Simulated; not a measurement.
# KAsF6 (R-3): H_i (bond centre, by F), q = +1

How does the lattice of KAsF6 (R-3) respond to H_i (bond centre, by F) at charge +1, and which states lie at the filling edge? The model is a cell of 64 host atoms with 1 H put in.

Program: an electronic-structure code. Level of theory: plane-wave PAW DFT, PBEsol; relaxation and single points of a defect supercell at fixed charge in a uniform background. Results are calculated unless marked as measured.

## 1. Starting point

The cell holds 65 atoms: 8 K, 8 As, 48 F and 1 H. Cell: a = 9.871 Å, b = 9.871 Å, c = 9.871 Å, α = 98.2°, β = 98.2°, γ = 98.2°. It derives from KAsF6 (space group R-3). Nearest the centre at fractional (0.442, 0.431, 0.520): H65 at 0.00 Å, F14 at 0.86 Å, As58 at 0.89 Å, F23 at 1.94 Å, F32 at 1.96 Å, F37 at 1.96 Å, F43 at 1.99 Å, F52 at 2.64 Å. The cell carries charge +1.

Screening for the image-charge correction: ε∞ = (1.98, 1.98, 2.03), ε0 = (8.00, 8.00, 5.61), from a response run on this crystal (DFPT, PBEsol) at that run's own cell.

The cell's shortest repeat is 9.9 Å.

## 2. Geometry, PBEsol

Each atom starts 0.05 Å or so off its site in a random direction. Forces are taken at the zone centre alone. The cell holds 1 electron fewer than the neutral one, with a uniform background that keeps it neutral on the whole.

qp1.relax_smeared/input.yaml

```yaml
crystal:
  lattice:
    - [7.45954646, 4.30677116, 4.82164647]
    - [-7.45954646, 4.30677116, 4.82164647]
    - [0.0, -8.61354232, 4.82164647]
  atoms:
    - { symbol: K, position: [0.25, 0.25, 0.25] }
    - { symbol: As, position: [0.0, 0.0, 0.0] }
    - { symbol: F, position: [0.13879414, 0.46220658, 0.11197573] }
    - { symbol: F, position: [0.11197573, 0.13879414, 0.46220658] }
    - { symbol: F, position: [0.03779342, 0.38802427, 0.36120586] }
    - { symbol: F, position: [0.38802427, 0.36120586, 0.03779342] }
    - { symbol: F, position: [0.36120586, 0.03779342, 0.38802427] }
    - { symbol: F, position: [0.46220658, 0.11197573, 0.13879414] }
    - { symbol: K, position: [0.25, 0.25, 0.75] }
    - { symbol: As, position: [0.0, 0.0, 0.5] }
    - { symbol: F, position: [0.13879414, 0.46220658, 0.61197573] }
    - { symbol: F, position: [0.11197573, 0.13879414, 0.96220658] }
    - { symbol: F, position: [0.03779342, 0.38802427, 0.86120586] }
    - { symbol: F, position: [0.38802427, 0.36120586, 0.53779342] }
    - { symbol: F, position: [0.36120586, 0.03779342, 0.88802427] }
    - { symbol: F, position: [0.46220658, 0.11197573, 0.63879414] }
    - { symbol: K, position: [0.25, 0.75, 0.25] }
    - { symbol: As, position: [0.0, 0.5, 0.0] }
    - { symbol: F, position: [0.13879414, 0.96220658, 0.11197573] }
    - { symbol: F, position: [0.11197573, 0.63879414, 0.46220658] }
    - { symbol: F, position: [0.03779342, 0.88802427, 0.36120586] }
    - { symbol: F, position: [0.38802427, 0.86120586, 0.03779342] }
    - { symbol: F, position: [0.36120586, 0.53779342, 0.38802427] }
    - { symbol: F, position: [0.46220658, 0.61197573, 0.13879414] }
    - { symbol: K, position: [0.25, 0.75, 0.75] }
    - { symbol: As, position: [0.0, 0.5, 0.5] }
    - { symbol: F, position: [0.13879414, 0.96220658, 0.61197573] }
    - { symbol: F, position: [0.11197573, 0.63879414, 0.96220658] }
    - { symbol: F, position: [0.03779342, 0.88802427, 0.86120586] }
    - { symbol: F, position: [0.38802427, 0.86120586, 0.53779342] }
    - { symbol: F, position: [0.36120586, 0.53779342, 0.88802427] }
    - { symbol: F, position: [0.46220658, 0.61197573, 0.63879414] }
    - { symbol: K, position: [0.75, 0.25, 0.25] }
    - { symbol: As, position: [0.5, 0.0, 0.0] }
    - { symbol: F, position: [0.63879414, 0.46220658, 0.11197573] }
    - { symbol: F, position: [0.61197573, 0.13879414, 0.46220658] }
    - { symbol: F, position: [0.53779342, 0.38802427, 0.36120586] }
    - { symbol: F, position: [0.88802427, 0.36120586, 0.03779342] }
    - { symbol: F, position: [0.86120586, 0.03779342, 0.38802427] }
    - { symbol: F, position: [0.96220658, 0.11197573, 0.13879414] }
    - { symbol: K, position: [0.75, 0.25, 0.75] }
    - { symbol: As, position: [0.5, 0.0, 0.5] }
    - { symbol: F, position: [0.63879414, 0.46220658, 0.61197573] }
    - { symbol: F, position: [0.61197573, 0.13879414, 0.96220658] }
    - { symbol: F, position: [0.53779342, 0.38802427, 0.86120586] }
    - { symbol: F, position: [0.88802427, 0.36120586, 0.53779342] }
    - { symbol: F, position: [0.86120586, 0.03779342, 0.88802427] }
    - { symbol: F, position: [0.96220658, 0.11197573, 0.63879414] }
    - { symbol: K, position: [0.75, 0.75, 0.25] }
    - { symbol: As, position: [0.5, 0.5, 0.0] }
    - { symbol: F, position: [0.63879414, 0.96220658, 0.11197573] }
    - { symbol: F, position: [0.61197573, 0.63879414, 0.46220658] }
    - { symbol: F, position: [0.53779342, 0.88802427, 0.36120586] }
    - { symbol: F, position: [0.88802427, 0.86120586, 0.03779342] }
    - { symbol: F, position: [0.86120586, 0.53779342, 0.38802427] }
    - { symbol: F, position: [0.96220658, 0.61197573, 0.13879414] }
    - { symbol: K, position: [0.75, 0.75, 0.75] }
    - { symbol: As, position: [0.5, 0.5, 0.5] }
    - { symbol: F, position: [0.63879414, 0.96220658, 0.61197573] }
    - { symbol: F, position: [0.61197573, 0.63879414, 0.96220658] }
    - { symbol: F, position: [0.53779342, 0.88802427, 0.86120586] }
    - { symbol: F, position: [0.88802427, 0.86120586, 0.53779342] }
    - { symbol: F, position: [0.86120586, 0.53779342, 0.88802427] }
    - { symbol: F, position: [0.96220658, 0.61197573, 0.63879414] }
    - { symbol: H, position: [0.442025, 0.430776, 0.519555] }
  host:
    repeats: [2, 2, 2]
    atoms:
      - { symbol: K, position: [0.5, 0.5, 0.5] }
      - { symbol: As, position: [0.0, 0.0, 0.0] }
      # ... 6 more atoms of the perfect host
total_charge: 1
basis:
  ecutwfc: 420
  xc_grid: 2
hamiltonian:
  xc: pbesol
kpoints:
  mp_grid: { grid: [1, 1, 1] }
scf:
  occupations: { method: fermi_dirac, width: 0.01 }
  max_iter: 80
output:
  forces: true
  charged_corrections:
    epsilon: [1.98, 1.98, 2.03]
    static_epsilon: [8.0, 8.0, 5.61]
    defect_position: [0.442025, 0.430776, 0.519555]
relax:
  f_tol: 0.01
  max_steps: 80
  random_displacement: { amplitude: 0.05, seed: 1427 }
checkpoint:
  write: "../qp1.relax_smeared.run"
  compress: false
  write_wavefunctions: true
  write_every: 100000
```

Run with:

```sh
$ dft run input.yaml --threads 4 --pin off --max-ram 7536MiB --backend cpu --events-out ev --progress --plain --runs-dir out
```

Numbers of over 12 decimals in the logs are rounded to 6 here.

What it wrote:

```text
[... repeated set-up lines and file paths are left out, and long positions are rounded to six places ...]
Engine: dft, aarch64-unknown-linux-gnu
Pseudopotentials: kind: paw
Pseudopotential: K, paw, valence charge 9, recommended cutoff 420 eV (normal), K.paw
Pseudopotential: As, paw, valence charge 15, recommended cutoff 420 eV (normal), As.paw
Pseudopotential: F, paw, valence charge 7, recommended cutoff 420 eV (normal), F.paw
Pseudopotential: H, paw, valence charge 1, recommended cutoff 420 eV (normal), H.paw
Functional definition: PBEsol
  exchange = pbesol_x
  correlation = pbesol_c
Crystal: 65 atoms, lattice volume = 929.417 Å³
Basis set: ecut = 420 eV, 18215 PW (Γ), exchange–correlation on 144×144×144 points (8 copies of the dense FFT grid, shifted against one another)
Bands: 329, of which v1, the nominal top of the filled ones, is band 264 counted from 1 (263 counted from 0)
Symmetry: 1 space group operations
k-points: 1
Non-local potential: K, projectors of the file, l = 0: 3, l = 1: 2, l = 2: 2
Non-local potential: As, projectors of the file, l = 0: 2, l = 1: 2, l = 2: 3, l = 3: 1
Non-local potential: F, projectors of the file, l = 0: 2, l = 1: 2, l = 2: 1
Non-local potential: H, projectors of the file, l = 0: 2, l = 1: 1
PAW form: soft (Blöchl's): semilocal exchange-correlation on the pseudo side does not see the compensation charge
PAW frozen core: K, regenerated for the run's functional, and the local potential with it (the file was generated under x = pbe(κ = 0.804, μ = 0.219515), c = pbe(β = 0.066725))
PAW frozen core: As, regenerated for the run's functional, and the local potential with it (the file was generated under x = pbe(κ = 0.804, μ = 0.219515), c = pbe(β = 0.066725))
PAW frozen core: F, regenerated for the run's functional, and the local potential with it (the file was generated under x = pbe(κ = 0.804, μ = 0.219515), c = pbe(β = 0.066725))
PAW one-centre angular grid: K, 110 points (default); XC on 64 Gauss nodes
PAW one-centre angular grid: As, 590 points (default); XC on 64 Gauss nodes
PAW one-centre angular grid: F, 110 points (default); XC on 64 Gauss nodes
PAW one-centre angular grid: H, 110 points (default); XC on 64 Gauss nodes
Initial density: superposition of atomic densities (neutral atoms scaled as one to the charged cell's electrons: chi_scale 0, normalization atom), corrected by the library's trained network
Initial wavefunctions: pseudopotential atomic-orbital guess
Functional: x = pbesol(κ = 0.804, μ = 0.123457), c = pbesol(β = 0.046)
SCF iter   1: F=—  HF=-89077.926552 eV  |F-HF|=—  |Δ(HF+E_count)|=         —  Δρ=1.47e-2  dr2=1.79e0  ethr=1.77e-3  ⟨swp⟩=6.0  Hψ=1376  notcnv=0  defer=29
preconditioner: auto → Resta (q_TF=auto, 2.483 Å⁻¹)  ε∞=2.9  [insulator: Δε(μ)=3.533 eV  Ē_g=18.515 eV  σ=0.010 eV  W_gap=1.00  n_scr=230 (ndim 8)  ℏωp=25.7 eV  f_vac=0.207  D(μ)=0.00/eV (n_scr^D=0)  ε∞_Penn≈2.9]
SCF iter   2: F=—  HF=-89077.334339 eV  |F-HF|=—  |Δ(HF+E_count)|=   5.92e-1  Δρ=5.12e-3  dr2=3.16e-1  ethr=3.39e-4  ⟨swp⟩=3.0  Hψ=652  notcnv=0  defer=57
SCF iter   3: F=—  HF=-89077.206655 eV  |F-HF|=—  |Δ(HF+E_count)|=   1.28e-1  Δρ=2.15e-3  dr2=8.50e-2  ethr=5.98e-5  ⟨swp⟩=3.0  Hψ=652  notcnv=0  defer=57
SCF iter   4: F=—  HF=-89077.165815 eV  |F-HF|=—  |Δ(HF+E_count)|=   4.08e-2  Δρ=7.47e-4  dr2=1.12e-2  ethr=1.61e-5  ⟨swp⟩=3.0  Hψ=545  notcnv=0  defer=57
SCF iter   5: F=—  HF=-89077.161813 eV  |F-HF|=—  |Δ(HF+E_count)|=   4.00e-3  Δρ=5.49e-4  dr2=2.29e-3  ethr=2.11e-6  ⟨swp⟩=2.0  Hψ=651  notcnv=0  defer=57
SCF iter   6: F=—  HF=-89077.162573 eV  |F-HF|=—  |Δ(HF+E_count)|=   7.60e-4  Δρ=2.30e-4  dr2=3.18e-4  ethr=4.33e-7  ⟨swp⟩=2.0  Hψ=544  notcnv=0  defer=57
SCF iter   7: F=—  HF=-89077.162566 eV  |F-HF|=—  |Δ(HF+E_count)|=   7.22e-6  Δρ=8.01e-5  dr2=3.61e-5  ethr=6.02e-8  ⟨swp⟩=2.0  Hψ=537  notcnv=0  defer=57
SCF iter   8: F=—  HF=-89077.162579 eV  |F-HF|=—  |Δ(HF+E_count)|=   1.27e-5  Δρ=2.55e-5  dr2=4.31e-6  ethr=6.83e-9  ⟨swp⟩=2.0  Hψ=528  notcnv=0  defer=57
SCF iter   9: F=-89077.162582 eV  HF=-89077.162581 eV  |F-HF|=1.27e-7  |Δ(HF+E_count)|=   2.92e-6  Δρ=1.25e-5  dr2=1.08e-6  ethr=4.73e-10  ⟨swp⟩=4.0  Hψ=1051  notcnv=0
SCF 1 converged in 9 iterations: F = -89077.162582 eV  dr2 = 1.08e-6
  greatest PAW one-centre occupation: 1.000 electrons in one spin orbital (limit 2), on the As atom at site 1 (counted from 0), in its partial waves of l = 2
relax step   1: F+E_penalty+E_count = -89077.16258156 eV  Δ(F+E_penalty+E_count) = +0.000e0 eV  max|allowed force component| = 4.602e1 eV/Å  Δτ_max = 0.0000 Å  (9 SCF iters, dr2 threshold 2.50e-6 eV, accepted)
[... the SCF cycles and remarks between the steps are left out from here to the last step ...]
relax step   2: F+E_penalty+E_count = -89087.11721365 eV  Δ(F+E_penalty+E_count) = -9.955e0 eV  max|allowed force component| = 2.018e1 eV/Å  Δτ_max = 0.1950 Å  (7 SCF iters, dr2 threshold 1.00e-4 eV, accepted)
relax step   3: F+E_penalty+E_count = -89091.70755922 eV  Δ(F+E_penalty+E_count) = -4.590e0 eV  max|allowed force component| = 7.663e0 eV/Å  Δτ_max = 0.1976 Å  (7 SCF iters, dr2 threshold 1.00e-4 eV, accepted)
relax step   4: F+E_penalty+E_count = -89093.48974724 eV  Δ(F+E_penalty+E_count) = -1.782e0 eV  max|allowed force component| = 3.125e0 eV/Å  Δτ_max = 0.1944 Å  (7 SCF iters, dr2 threshold 1.00e-4 eV, accepted)
relax step   5: F+E_penalty+E_count = -89094.12301418 eV  Δ(F+E_penalty+E_count) = -6.333e-1 eV  max|allowed force component| = 1.959e0 eV/Å  Δτ_max = 0.1948 Å  (6 SCF iters, dr2 threshold 1.00e-4 eV, accepted)
relax step   6: F+E_penalty+E_count = -89094.36415506 eV  Δ(F+E_penalty+E_count) = -2.411e-1 eV  max|allowed force component| = 1.351e0 eV/Å  Δτ_max = 0.1949 Å  (6 SCF iters, dr2 threshold 1.00e-4 eV, accepted)
relax step   7: F+E_penalty+E_count = -89094.54853033 eV  Δ(F+E_penalty+E_count) = -1.844e-1 eV  max|allowed force component| = 1.394e0 eV/Å  Δτ_max = 0.2000 Å  (5 SCF iters, dr2 threshold 1.00e-4 eV, accepted)
relax step   8: F+E_penalty+E_count = -89094.78754405 eV  Δ(F+E_penalty+E_count) = -2.390e-1 eV  max|allowed force component| = 1.410e0 eV/Å  Δτ_max = 0.1994 Å  (5 SCF iters, dr2 threshold 1.00e-4 eV, accepted)
relax step   9: F+E_penalty+E_count = -89095.02771349 eV  Δ(F+E_penalty+E_count) = -2.402e-1 eV  max|allowed force component| = 2.039e0 eV/Å  Δτ_max = 0.1951 Å  (5 SCF iters, dr2 threshold 1.00e-4 eV, accepted)
relax step  10: F+E_penalty+E_count = -89095.29596265 eV  Δ(F+E_penalty+E_count) = -2.682e-1 eV  max|allowed force component| = 1.736e0 eV/Å  Δτ_max = 0.1950 Å  (6 SCF iters, dr2 threshold 1.00e-4 eV, accepted)
relax step  11: F+E_penalty+E_count = -89095.56918378 eV  Δ(F+E_penalty+E_count) = -2.732e-1 eV  max|allowed force component| = 1.354e0 eV/Å  Δτ_max = 0.1948 Å  (6 SCF iters, dr2 threshold 1.00e-4 eV, accepted)
relax step  12: F+E_penalty+E_count = -89095.85387379 eV  Δ(F+E_penalty+E_count) = -2.847e-1 eV  max|allowed force component| = 9.334e-1 eV/Å  Δτ_max = 0.1983 Å  (7 SCF iters, dr2 threshold 1.00e-4 eV, accepted)
relax step  13: F+E_penalty+E_count = -89096.00976967 eV  Δ(F+E_penalty+E_count) = -1.559e-1 eV  max|allowed force component| = 6.368e-1 eV/Å  Δτ_max = 0.1935 Å  (7 SCF iters, dr2 threshold 1.00e-4 eV, accepted)
relax step  14: F+E_penalty+E_count = -89096.00527035 eV  Δ(F+E_penalty+E_count) = +4.499e-3 eV  max|allowed force component| = 6.334e-1 eV/Å  Δτ_max = 0.2000 Å  (7 SCF iters, dr2 threshold 1.00e-4 eV, rejected (line search))
relax step  15: F+E_penalty+E_count = -89096.06689302 eV  Δ(F+E_penalty+E_count) = -5.712e-2 eV  max|allowed force component| = 2.049e-1 eV/Å  Δτ_max = 0.0964 Å  (9 SCF iters, accepted)
relax step  16: F+E_penalty+E_count = -89096.05028552 eV  Δ(F+E_penalty+E_count) = +1.661e-2 eV  max|allowed force component| = 6.617e-1 eV/Å  Δτ_max = 0.0641 Å  (7 SCF iters, dr2 threshold 4.35e-6 eV, rejected (line search))
relax step  17: F+E_penalty+E_count = -89096.07641297 eV  Δ(F+E_penalty+E_count) = -9.520e-3 eV  max|allowed force component| = 1.945e-1 eV/Å  Δτ_max = 0.0312 Å  (9 SCF iters, accepted)
relax step  18: F+E_penalty+E_count = -89096.08515273 eV  Δ(F+E_penalty+E_count) = -8.740e-3 eV  max|allowed force component| = 7.005e-2 eV/Å  Δτ_max = 0.0500 Å  (7 SCF iters, dr2 threshold 3.92e-6 eV, accepted)
relax step  19: F+E_penalty+E_count = -89096.08765250 eV  Δ(F+E_penalty+E_count) = -2.500e-3 eV  max|allowed force component| = 1.627e-2 eV/Å  Δτ_max = 0.0299 Å  (7 SCF iters, dr2 threshold 6.36e-7 eV, accepted)
relax step  20: F+E_penalty+E_count = -89096.08808328 eV  Δ(F+E_penalty+E_count) = -4.308e-4 eV  max|allowed force component| = 6.168e-3 eV/Å  Δτ_max = 0.0136 Å  (7 SCF iters, accepted)
relax step  21: F+E_penalty+E_count = -89096.08821868 eV  Δ(F+E_penalty+E_count) = -1.354e-4 eV  max|allowed force component| = 1.278e-2 eV/Å  Δτ_max = 0.0155 Å  (7 SCF iters, accepted)
SCF iter   1: F=—  HF=-89096.087208 eV  |F-HF|=—  |Δ(HF+E_count)|=         —  Δρ=6.86e-4  dr2=1.46e-3  ethr=1.68e-6  ⟨swp⟩=4.0  Hψ=759  notcnv=0  defer=57
SCF iter   2: F=—  HF=-89096.086832 eV  |F-HF|=—  |Δ(HF+E_count)|=   3.76e-4  Δρ=3.23e-4  dr2=2.67e-4  ethr=2.76e-7  ⟨swp⟩=2.0  Hψ=399  notcnv=0  defer=57
SCF iter   3: F=—  HF=-89096.086800 eV  |F-HF|=—  |Δ(HF+E_count)|=   3.20e-5  Δρ=5.82e-5  dr2=1.56e-5  ethr=5.06e-8  ⟨swp⟩=2.0  Hψ=425  notcnv=0  defer=57
SCF iter   4: F=—  HF=-89096.088264 eV  |F-HF|=—  |Δ(HF+E_count)|=   1.46e-3  Δρ=2.60e-5  dr2=4.21e-6  ethr=2.96e-9  ⟨swp⟩=3.0  Hψ=531  notcnv=0  defer=57
SCF iter   5: F=—  HF=-89096.088264 eV  |F-HF|=—  |Δ(HF+E_count)|=   4.51e-7  Δρ=5.50e-6  dr2=3.30e-7  ethr=7.97e-10  ⟨swp⟩=2.0  Hψ=478  notcnv=0  defer=57
SCF iter   6: F=—  HF=-89096.088264 eV  |F-HF|=—  |Δ(HF+E_count)|=   6.24e-8  Δρ=4.24e-6  dr2=1.19e-7  ethr=1.89e-11  ⟨swp⟩=4.0  Hψ=1029  notcnv=0
SCF iter   7: F=-89096.088264 eV  HF=-89096.088264 eV  |F-HF|=9.17e-10  |Δ(HF+E_count)|=   1.69e-8  Δρ=9.62e-7  dr2=1.05e-8  ethr=1.89e-11  ⟨swp⟩=4.0  Hψ=1023  notcnv=0
SCF 22 converged in 7 iterations: F = -89096.088264 eV  dr2 = 1.05e-8
relax step  22: F+E_penalty+E_count = -89096.08826388 eV  Δ(F+E_penalty+E_count) = -4.521e-5 eV  max|allowed force component| = 5.790e-3 eV/Å  Δτ_max = 0.0045 Å  (7 SCF iters, accepted)
NSCF: frozen V_eff on 1 k-points
the band table was solved once a step of the walk had ended and its energy, with any forces and stress, was formed, with the checks that follow a solve (1281 applications of the Hamiltonian). They found nothing against the state; [...]
SCF converged after 7 iterations
Free energy (F): -89096.088264 eV
Harris-Foulkes:  -89096.088264 eV  (|F-HF|=9.17e-10)
Internal energy: -89096.088264 eV  (E = F + TS)
E sigma→0 (E₀):  -89096.088264 eV
Fermi energy:    3.033783 eV
--- Per-component energies (eV) ---
  E_band       = -6013.832116
  E_kinetic    = 12749.020077
  E_local      = -59268.630702  (includes V_loc(G=0)·N_el)
  E_nonlocal   = -1628.677430
  E_hartree    = 25291.493037
  E_xc         = -5442.586672
  E_vxc        = -6776.580719  (∫ρ·V_xc dr)
  E_paw        = -29810.815729  (= ΣΔE_a)
  E_vpaw       = -1672.046956  (= ΣTr[D̂ρ^β])
  E_aug_tail   = 0.096764  (compensation charges beyond the density's cutoff)
  E_ewald      = -30996.619365
  E_core_change = 10.631757  (= ΣΔE_core)
  E_smearing   = -0.000000  (= −TS)
  E_closure    = 0.000000  (closes the sum)
  E_deformation_potential = 11.032869  (in the stress; not in F)
  Σ components = -89096.088264   (vs F -89096.088264, Δ=0.00e0)
--- Forces (eV/Å), atoms counted from 1 ---
  atom   1  K     -0.00082699    -0.00066176    -0.00436253
  atom   2  As    -0.00195950     0.00578967    -0.00089831
  [... 8 atoms left out ...]
  atom  11  F      0.00082027     0.00318167     0.00003180
  [... 2 atoms left out ...]
  atom  14  F     -0.00000802     0.00180515    -0.00065579
  [... 8 atoms left out ...]
  atom  23  F     -0.00203671     0.00019610    -0.00037278
  [... 8 atoms left out ...]
  atom  32  F     -0.00003002    -0.00096164     0.00066859
  [... 4 atoms left out ...]
  atom  37  F      0.00145609    -0.00036223    -0.00027105
  [... 5 atoms left out ...]
  atom  43  F     -0.00241849    -0.00060380    -0.00072720
  [... 8 atoms left out ...]
  atom  52  F     -0.00037811    -0.00022031    -0.00077653
  [... 5 atoms left out ...]
  atom  58  As     0.00170568    -0.00086710     0.00053026
  [... 6 atoms left out ...]
  atom  65  H      0.00108072    -0.00402452     0.00127946
  max |Σ_I F_I| component: 2.15e-5 eV/Å
--- Charged-cell corrections in eV (Makov–Payne, q = +1.000 e, ε = [8.000, 8.000, 5.610]) ---
  F (periodic)     = -89096.088264  (uncorrected; the corrections below are reported, never added to it)
  E_corr1          = +0.294588  (monopole, q²α_M/2ε̄L, of the cell on which ε is isotropic)
  F Makov-Payne    = -89095.793676  (F + E_corr1; no measured alignment; for a localised charge, not one spread in a band: unchecked)
  no potential alignment in this run, which stands beside a crystal: run the host's input off dft write-host-input, and read the two finished runs by dft place-levels (neither reads a slab, a wire or a sheet, whose cell leaves a vacuum)
--- Band table (eV) ---
  k-point 0: bands = ["-35.2450", "-35.2279", "-35.2007", "-35.1816", [... 321 left out ...] "13.4410", "13.4675", "13.4830", "13.4905"]
--- Relaxed structure (22 steps of the walk, 20 accepted, 0 SCFs on fresh bases) ---
  F+E_penalty+E_count = -89096.08826388 eV   max|allowed force component| = 5.790e-3 eV/Å
  atoms:
    - { symbol: K, position: [0.254224, 0.236658, 0.231610] }
    - { symbol: As, position: [-0.000639, -0.004197, 0.001828] }
    [... 8 atoms left out ...]
    - { symbol: F, position: [0.164323, 0.462632, 0.609938] }
    [... 2 atoms left out ...]
    - { symbol: F, position: [0.351550, 0.382478, 0.532946] }
    [... 8 atoms left out ...]
    - { symbol: F, position: [0.365369, 0.563891, 0.385388] }
    [... 8 atoms left out ...]
    - { symbol: F, position: [0.463815, 0.626962, 0.633072] }
    [... 4 atoms left out ...]
    - { symbol: F, position: [0.513553, 0.387815, 0.360822] }
    [... 5 atoms left out ...]
    - { symbol: F, position: [0.613588, 0.452977, 0.606519] }
    [... 8 atoms left out ...]
    - { symbol: F, position: [0.625354, 0.638980, 0.458884] }
    [... 5 atoms left out ...]
    - { symbol: As, position: [0.498277, 0.516593, 0.493346] }
    [... 6 atoms left out ...]
    - { symbol: H, position: [0.256373, 0.427003, 0.564265] }
```

Run time: 2.3 min. Hardware: 4 threads of Arm Neoverse V2, shared host; peak memory 1.3 GiB; 8.6 min of CPU time.

(Part 1 of 2 ends here.)

[Logs are printed without paths, hosts, clocks, repeated set-up lines and the standing remarks that a program may print on its own settings, such as how far it seeks lower states.]

[Hosts, paths, dates, database ids (printed as entryN), source tags and the programs' standing remarks are cut or masked in the printed files.]

[A defect's name tells the site on which it was built; relaxed atoms can leave that site.]

[For some hosts the program warned that the k-mesh of the response run may be too coarse for force constants and the static dielectric constant; such warnings are not shown here.]
